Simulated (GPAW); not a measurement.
# Magnetic state of Fe3Ge from several starts, part 2 of 2

A self-consistent run ends on one state, which hangs on the start. Several orders of Fe3Ge are started in GPAW and their energies compared.

GPAW 26.7.0; PBE; plane waves with GPAW's PAW setups, scalar-relativistic.

So far, largest spin moment in the augmentation sphere (μB): step 2 (run 1 (ferro +++)) 2.20; step 3 (run 2 (antiferro q=(0,1/2,1/2) +-+-+-)) 2.12.

**4. Order 3, typed as antiferro q=(0,0,1/2) +-+--+**

Reversing part of the moments tests the sign of the couplings between them.

This order needs a doubled cell of 8 atoms. Its mesh is chosen so that both cells sample the same points.

order3.py

```python
import json
import numpy as np
from ase import Atoms
from ase.parallel import paropen, parprint
from gpaw import GPAW

atoms = Atoms(['Fe', 'Fe', 'Fe', 'Fe', 'Fe', 'Fe', 'Ge', 'Ge'],
    cell=[[3.66050052, 0.0, 0.0],
         [0.0, 3.66050052, 0.0],
         [0.0, 0.0, 7.32100104]],
    scaled_positions=[[0.0, 0.5, 0.25],
         [0.0, 0.5, 0.75],
         [0.5, 0.5, 0.0],
         [0.5, 0.5, 0.5],
         [0.5, 0.0, 0.25],
         [0.5, 0.0, 0.75],
         [0.0, 0.0, 0.0],
         [0.0, 0.0, 0.5]],
    pbc=True,
    magmoms=[2.8, -2.8, 2.8, -2.8, -2.8, 2.8, 0.0, 0.0])
atoms.calc = GPAW(mode={'name': 'pw', 'ecut': 550},
    xc='PBE',
    kpts={'size': (8, 8, 4), 'gamma': True},
    occupations={'name': 'fermi-dirac', 'width': 0.05},
    convergence={'density': 1e-05, 'energy': 1e-05},
    maxiter=200,
    symmetry={'tolerance': 1e-4},
    txt='order3.txt')
e = atoms.get_potential_energy(force_consistent=True)
res = {'free_energy': e, 'energy_sigma0': atoms.get_potential_energy(), 'fermi_energy': atoms.calc.get_fermi_level()}
res['moments'] = atoms.get_magnetic_moments().tolist()
res['total'] = atoms.get_magnetic_moment()
parprint('site moments (muB):', np.round(res['moments'], 3))
parprint(f"total moment: {res['total']:.3f} muB")
parprint(f'free energy: {e:.6f} eV')
atoms.calc.write('order3.gpw')
with paropen('results.json', 'w') as f:
    json.dump(res, f)
```

Launch:

```sh
$ OMP_NUM_THREADS=1 mpirun -n 4 gpaw python order3.py > order3.log
```

Log:

```text
site moments (muB): [ 1.948 -1.949  2.043 -2.043 -1.949  1.948 -0.01   0.01 ]
total moment: -0.001 muB
free energy: -62.811692 eV

--- order3.txt ---
Input parameters:
  mode=PW(ecut=550),
  convergence={'density': 1e-05, 'energy': 1e-05},
  kpts=MonkhorstPack(size=(8, 8, 4), gamma=True),
  maxiter=200,
  occupations=Occupations(name='fermi-dirac', width=0.05),
  symmetry=Symmetry(tolerance=0.0001),
  xc=XC(name='PBE')
[...]
|         23 |         9.685 |     1.000 |         9.684 |     1.000 |
[...]
|         33 |        11.598 |     0.000 |        11.598 |     0.000 |
|         34 |        11.598 |     0.000 |        11.598 |     0.000 |
|         35 |        11.613 |     0.000 |        11.613 |     0.000 |
|        ... |               |           |               |           |
|         37 |        14.406 |     0.000 |        14.406 |     0.000 |

No gap
No difference between direct/indirect transitions

[key lines of the parts left out:]
Free energy:     -62.811692
Converged in 31 steps
dipole moment: (-41.639052, -41.639052, -41.647747)  # |e|*Ang
Fermi level: 10.608
```

Spin moment in the augmentation sphere by atom:

| atom | spin moment in the augmentation sphere (μB) |
| --- | --- |
| Fe1 | 1.95 |
| Fe2 | -1.95 |
| Fe3 | 2.04 |
| Fe4 | -2.04 |
| Fe5 | -1.95 |
| Fe6 | 1.95 |
| Ge7 | -0.01 |
| Ge8 | 0.01 |

Read from the output:

| Property | Result |
| --- | --- |
| magnetization | 0 μB |
| final state | antiferromagnetic |

It lies 195 meV a seeded atom over the first start, and its largest moment is 2.04 μB against 2.20 μB.

**5. Run 4 (antiferro q=(1/2,1/2,1/2) +-+-+-)**

Another pattern of signs weighs the neighbour shells otherwise.

This order needs a doubled cell of 8 atoms. Its mesh is chosen so that both cells sample the same points.

order4.py

```python
import json
import numpy as np
from ase import Atoms
from ase.parallel import paropen, parprint
from gpaw import GPAW

atoms = Atoms(['Fe', 'Fe', 'Fe', 'Fe', 'Fe', 'Fe', 'Ge', 'Ge'],
    cell=[[7.32100104, 0.0, 0.0],
         [3.66050052, 3.66050052, 0.0],
         [3.66050052, 0.0, 3.66050052]],
    scaled_positions=[[0.5, 0.5, 0.5],
         [0.0, 0.5, 0.5],
         [0.0, 0.5, 0.0],
         [0.5, 0.5, 0.0],
         [0.0, 0.0, 0.5],
         [0.5, 0.0, 0.5],
         [0.0, 0.0, 0.0],
         [0.5, 0.0, 0.0]],
    pbc=True,
    magmoms=[2.8, -2.8, 2.8, -2.8, 2.8, -2.8, 0.0, 0.0])
atoms.calc = GPAW(mode={'name': 'pw', 'ecut': 550},
    xc='PBE',
    kpts={'size': (4, 8, 8), 'gamma': True},
    occupations={'name': 'fermi-dirac', 'width': 0.05},
    convergence={'density': 1e-05, 'energy': 1e-05},
    maxiter=200,
    symmetry={'tolerance': 1e-4},
    txt='order4.txt')
e = atoms.get_potential_energy(force_consistent=True)
res = {'free_energy': e, 'energy_sigma0': atoms.get_potential_energy(), 'fermi_energy': atoms.calc.get_fermi_level()}
res['moments'] = atoms.get_magnetic_moments().tolist()
res['total'] = atoms.get_magnetic_moment()
parprint('site moments (muB):', np.round(res['moments'], 3))
parprint(f"total moment: {res['total']:.3f} muB")
parprint(f'free energy: {e:.6f} eV')
atoms.calc.write('order4.gpw')
with paropen('results.json', 'w') as f:
    json.dump(res, f)
```

Launch:

```sh
$ OMP_NUM_THREADS=1 mpirun -n 4 gpaw python order4.py > order4.log
```

Log:

```text
site moments (muB): [ 2.019e+00 -2.019e+00  2.019e+00 -2.019e+00  2.019e+00 -2.019e+00
  1.000e-03 -1.000e-03]
total moment: 0.000 muB
free energy: -63.116278 eV

--- order4.txt ---
Input parameters:
  mode=PW(ecut=550),
  convergence={'density': 1e-05, 'energy': 1e-05},
  kpts=MonkhorstPack(size=(4, 8, 8), gamma=True),
  maxiter=200,
  occupations=Occupations(name='fermi-dirac', width=0.05),
[...]
|         23 |         9.567 |     1.000 |         9.567 |     1.000 |
[...]
|         33 |        11.446 |     0.000 |        11.446 |     0.000 |
|         34 |        11.501 |     0.000 |        11.501 |     0.000 |
|         35 |        11.722 |     0.000 |        11.722 |     0.000 |
|        ... |               |           |               |           |
|         37 |        12.056 |     0.000 |        12.056 |     0.000 |

No gap
No difference between direct/indirect transitions

[key lines of the parts left out:]
Free energy:     -63.116278
Converged in 17 steps
dipole moment: (-160.668996, -41.647107, -41.647107)  # |e|*Ang
Fermi level: 10.474
```

This step gave:

```yaml
magnetization: 0 μB
final_state: antiferromagnetic
largest_moment: 2.019 μB
```

It lies 144 meV a seeded atom over the first start, and its largest moment is 2.02 μB against 2.20 μB.

**6. Run 5 (ferri ++-)**

Another pattern of signs weighs the neighbour shells otherwise.

order5.py

```python
import json
import numpy as np
from ase import Atoms
from ase.parallel import paropen, parprint
from gpaw import GPAW

atoms = Atoms(['Fe', 'Fe', 'Fe', 'Ge'],
    cell=[[3.66050052, 0.0, 0.0],
         [0.0, 3.66050052, 0.0],
         [0.0, 0.0, 3.66050052]],
    scaled_positions=[[0.0, 0.5, 0.5],
         [0.5, 0.5, 0.0],
         [0.5, 0.0, 0.5],
         [0.0, 0.0, 0.0]],
    pbc=True,
    magmoms=[2.8, 2.8, -2.8, 0.0])
atoms.calc = GPAW(mode={'name': 'pw', 'ecut': 550},
    xc='PBE',
    kpts={'size': (8, 8, 8), 'gamma': True},
    occupations={'name': 'fermi-dirac', 'width': 0.05},
    convergence={'density': 1e-05, 'energy': 1e-05},
    maxiter=200,
    symmetry={'tolerance': 1e-4},
    txt='order5.txt')
e = atoms.get_potential_energy(force_consistent=True)
res = {'free_energy': e, 'energy_sigma0': atoms.get_potential_energy(), 'fermi_energy': atoms.calc.get_fermi_level()}
res['moments'] = atoms.get_magnetic_moments().tolist()
res['total'] = atoms.get_magnetic_moment()
parprint('site moments (muB):', np.round(res['moments'], 3))
parprint(f"total moment: {res['total']:.3f} muB")
parprint(f'free energy: {e:.6f} eV')
atoms.calc.write('order5.gpw')
with paropen('results.json', 'w') as f:
    json.dump(res, f)
```

Launch:

```sh
$ OMP_NUM_THREADS=1 mpirun -n 4 gpaw python order5.py > order5.log
```

Log:

```text
site moments (muB): [ 2.058  2.058 -1.925 -0.02 ]
total moment: 2.176 muB
free energy: -31.388263 eV

--- order5.txt ---
Input parameters:
  mode=PW(ecut=550),
  convergence={'density': 1e-05, 'energy': 1e-05},
  kpts=MonkhorstPack(size=(8, 8, 8), gamma=True),
  maxiter=200,
  occupations=Occupations(name='fermi-dirac', width=0.05),
  symmetry=Symmetry(tolerance=0.0001),
  xc=XC(name='PBE')

[...]
|          9 |         9.265 |     1.000 |         9.594 |     1.000 |
|         10 |         9.554 |     1.000 |         9.594 |     1.000 |
[...]
|         19 |        14.284 |     0.000 |        14.584 |     0.000 |
|         20 |        17.621 |     0.000 |        17.958 |     0.000 |
|         21 |        17.876 |     0.000 |        18.102 |     0.000 |
|         22 |        20.123 |     0.000 |        20.035 |     0.000 |

No gap
No difference between direct/indirect transitions

[key lines of the parts left out:]
Free energy:     -31.388263
Converged in 20 steps
dipole moment: (-20.820099, -20.814717, -20.820099)  # |e|*Ang
Fermi level: 10.696
```

This step gave:

```
magnetization  : 2.176 μB
final state    : ferrimagnetic
largest moment : 2.058 μB
```

It lies 201 meV a seeded atom over the first start, and its largest moment is 2.06 μB against 2.20 μB.

**7. Start 6: antiferro q=(0,0,1/2) +-+-+-**

An opposed order shows whether the pairs that it reverses prefer unlike signs.

The cell is doubled to 8 atoms to hold this order. Its mesh is chosen so that both cells sample the same points.

order6.py

```python
import json
import numpy as np
from ase import Atoms
from ase.parallel import paropen, parprint
from gpaw import GPAW

atoms = Atoms(['Fe', 'Fe', 'Fe', 'Fe', 'Fe', 'Fe', 'Ge', 'Ge'],
    cell=[[3.66050052, 0.0, 0.0],
         [0.0, 3.66050052, 0.0],
         [0.0, 0.0, 7.32100104]],
    scaled_positions=[[0.0, 0.5, 0.25],
         [0.0, 0.5, 0.75],
         [0.5, 0.5, 0.0],
         [0.5, 0.5, 0.5],
         [0.5, 0.0, 0.25],
         [0.5, 0.0, 0.75],
         [0.0, 0.0, 0.0],
         [0.0, 0.0, 0.5]],
    pbc=True,
    magmoms=[2.8, -2.8, 2.8, -2.8, 2.8, -2.8, 0.0, 0.0])
atoms.calc = GPAW(mode={'name': 'pw', 'ecut': 550},
    xc='PBE',
    kpts={'size': (8, 8, 4), 'gamma': True},
    occupations={'name': 'fermi-dirac', 'width': 0.05},
    convergence={'density': 1e-05, 'energy': 1e-05},
    maxiter=200,
    symmetry={'tolerance': 1e-4},
    txt='order6.txt')
e = atoms.get_potential_energy(force_consistent=True)
res = {'free_energy': e, 'energy_sigma0': atoms.get_potential_energy(), 'fermi_energy': atoms.calc.get_fermi_level()}
res['moments'] = atoms.get_magnetic_moments().tolist()
res['total'] = atoms.get_magnetic_moment()
parprint('site moments (muB):', np.round(res['moments'], 3))
parprint(f"total moment: {res['total']:.3f} muB")
parprint(f'free energy: {e:.6f} eV')
atoms.calc.write('order6.gpw')
with paropen('results.json', 'w') as f:
    json.dump(res, f)
```

Launch:

```sh
$ OMP_NUM_THREADS=1 mpirun -n 4 gpaw python order6.py > order6.log
```

Log:

```text
site moments (muB): [ 2.218 -2.218  2.051 -2.051  2.218 -2.218 -0.012  0.012]
total moment: -0.000 muB
free energy: -63.320626 eV

--- order6.txt ---
Input parameters:
  mode=PW(ecut=550),
  convergence={'density': 1e-05, 'energy': 1e-05},
  kpts=MonkhorstPack(size=(8, 8, 4), gamma=True),
  maxiter=200,
  occupations=Occupations(name='fermi-dirac', width=0.05),
  symmetry=Symmetry(tolerance=0.0001),
  xc=XC(name='PBE')
[...]
|         24 |         9.574 |     1.000 |         9.574 |     1.000 |
|         25 |         9.742 |     1.000 |         9.742 |     1.000 |
[...]
|         34 |        12.177 |     0.000 |        12.177 |     0.000 |
|         35 |        12.442 |     0.000 |        12.442 |     0.000 |
|         36 |        14.314 |     0.000 |        14.314 |     0.000 |
|         37 |        14.420 |     0.000 |        14.420 |     0.000 |

No gap
No difference between direct/indirect transitions

[key lines of the parts left out:]
Free energy:     -63.320626
Converged in 22 steps
dipole moment: (-41.626634, -41.626634, -41.545265)  # |e|*Ang
Fermi level: 10.630
```

This step gave:

* magnetization: 0 μB
* final state: antiferromagnetic
* largest moment: 2.218 μB

It lies 110 meV a seeded atom over the first start, and its largest moment is 2.22 μB against 2.20 μB.

**8. Run 7 (no spin polarisation)**

This run holds no moments, which gives a state to set the others against.

nospin.py

```python
import json
import numpy as np
from ase import Atoms
from ase.parallel import paropen, parprint
from gpaw import GPAW

atoms = Atoms(['Fe', 'Fe', 'Fe', 'Ge'],
    cell=[[3.66050052, 0.0, 0.0],
         [0.0, 3.66050052, 0.0],
         [0.0, 0.0, 3.66050052]],
    scaled_positions=[[0.0, 0.5, 0.5],
         [0.5, 0.5, 0.0],
         [0.5, 0.0, 0.5],
         [0.0, 0.0, 0.0]],
    pbc=True)
atoms.calc = GPAW(mode={'name': 'pw', 'ecut': 550},
    xc='PBE',
    kpts={'size': (8, 8, 8), 'gamma': True},
    occupations={'name': 'fermi-dirac', 'width': 0.05},
    convergence={'density': 1e-05, 'energy': 1e-05},
    maxiter=200,
    symmetry={'tolerance': 1e-4},
    txt='nospin.txt')
e = atoms.get_potential_energy(force_consistent=True)
res = {'free_energy': e, 'energy_sigma0': atoms.get_potential_energy(), 'fermi_energy': atoms.calc.get_fermi_level()}
parprint(f'free energy: {e:.6f} eV')
atoms.calc.write('nospin.gpw')
with paropen('results.json', 'w') as f:
    json.dump(res, f)
```

Launch:

```sh
$ OMP_NUM_THREADS=1 mpirun -n 4 gpaw python nospin.py > nospin.log
```

Log:

```text
free energy: -30.601630 eV

--- nospin.txt ---
Input parameters:
  mode=PW(ecut=550),
  convergence={'density': 1e-05, 'energy': 1e-05},
  kpts=MonkhorstPack(size=(8, 8, 8), gamma=True),
  maxiter=200,
  occupations=Occupations(name='fermi-dirac', width=0.05),
  symmetry=Symmetry(tolerance=0.0001),
  xc=XC(name='PBE')

Diagonalizing LCAO Hamiltonian
Converting LCAO to pw mode
   .--------.
  /|        |
 * |        |
[...]
|          0 |        -1.436 |     2.000 |
|        ... |               |           |
|          5 |         7.480 |     2.000 |
|          6 |         7.480 |     2.000 |
|          7 |         9.518 |     2.000 |
|          8 |         9.518 |     2.000 |
[...]
|         17 |        11.314 |     0.000 |
|         18 |        11.314 |     0.000 |
|         19 |        14.183 |     0.000 |
|         20 |        17.795 |     0.000 |

No gap
No difference between direct/indirect transitions

[key lines of the parts left out:]
Free energy:     -30.601630
Converged in 11 steps
dipole moment: (-20.815287, -20.815287, -20.815287)  # |e|*Ang
Fermi level: 10.196
```

Numbers from this step:

* final state: non-magnetic (no spin polarisation)

It lies 463 meV a seeded atom over the first start.

**9. Ranking**

These are free energies at a smearing of 0.05 eV, so its entropy term is in the differences. They are divided by the number of seeded atoms, so that cells of unlike size compare. Wavevectors q in the names are fractions of the reciprocal vectors of the first run's cell.

Orders:

| start | final state | typed order kept | energy over the lowest (meV a seeded atom) | largest site moment (μB) | net moment (μB a primitive cell) | mesh matched |
| --- | --- | --- | --- | --- | --- | --- |
| ferro +++ | ferromagnetic | yes | 0 | 2.203 | 6.5 | yes |
| antiferro q=(0,1/2,1/2) +-+-+- | antiferromagnetic | yes | 144 | 2.116 | 0 | yes |
| antiferro q=(0,0,1/2) +-+--+ | antiferromagnetic | yes | 194.6 | 2.043 | 4.10e-4 | yes |
| antiferro q=(1/2,1/2,1/2) +-+-+- | antiferromagnetic | yes | 143.9 | 2.019 | 0 | yes |
| ferri ++- | ferrimagnetic | yes | 200.5 | 2.058 | 2.176 | yes |
| antiferro q=(0,0,1/2) +-+-+- | antiferromagnetic | yes | 109.8 | 2.218 | 0 | yes |
| no spin polarisation | non-magnetic | - | 462.7 | 0 | 0 | yes |

**10. Summary of results**

| Quantity | Value |
| --- | --- |
| lowest state found | ferromagnetic (typed ferro +++) |
| largest site moment | 2.20 μB |
| next state | antiferromagnetic, 110 meV a seeded atom higher |
| energy gained by spin polarisation | 463 meV a seeded atom |

What this shows: The lowest state found is ferromagnetic, reached from the start ferro +++, with moments up to 2.20 μB. The next state costs 110 meV a seeded atom. Only 7 starts are shown; other collinear patterns, canted and longer-period orders are not.

[Logs and program files are shortened in this print: banners, set-up blocks, solver, clock and traceback lines can be left out without a mark of their own.]

[Logs are printed without paths, hosts, clocks, repeated set-up lines and the standing remarks that a program may print on its own settings, such as how far it seeks lower states.]

[Hosts, paths, dates, database ids (printed as entryN), source tags and the programs' standing remarks are cut or masked in the printed files.]

[Where a cell is said to come from a database of computed structures, the database is the Materials Project.]
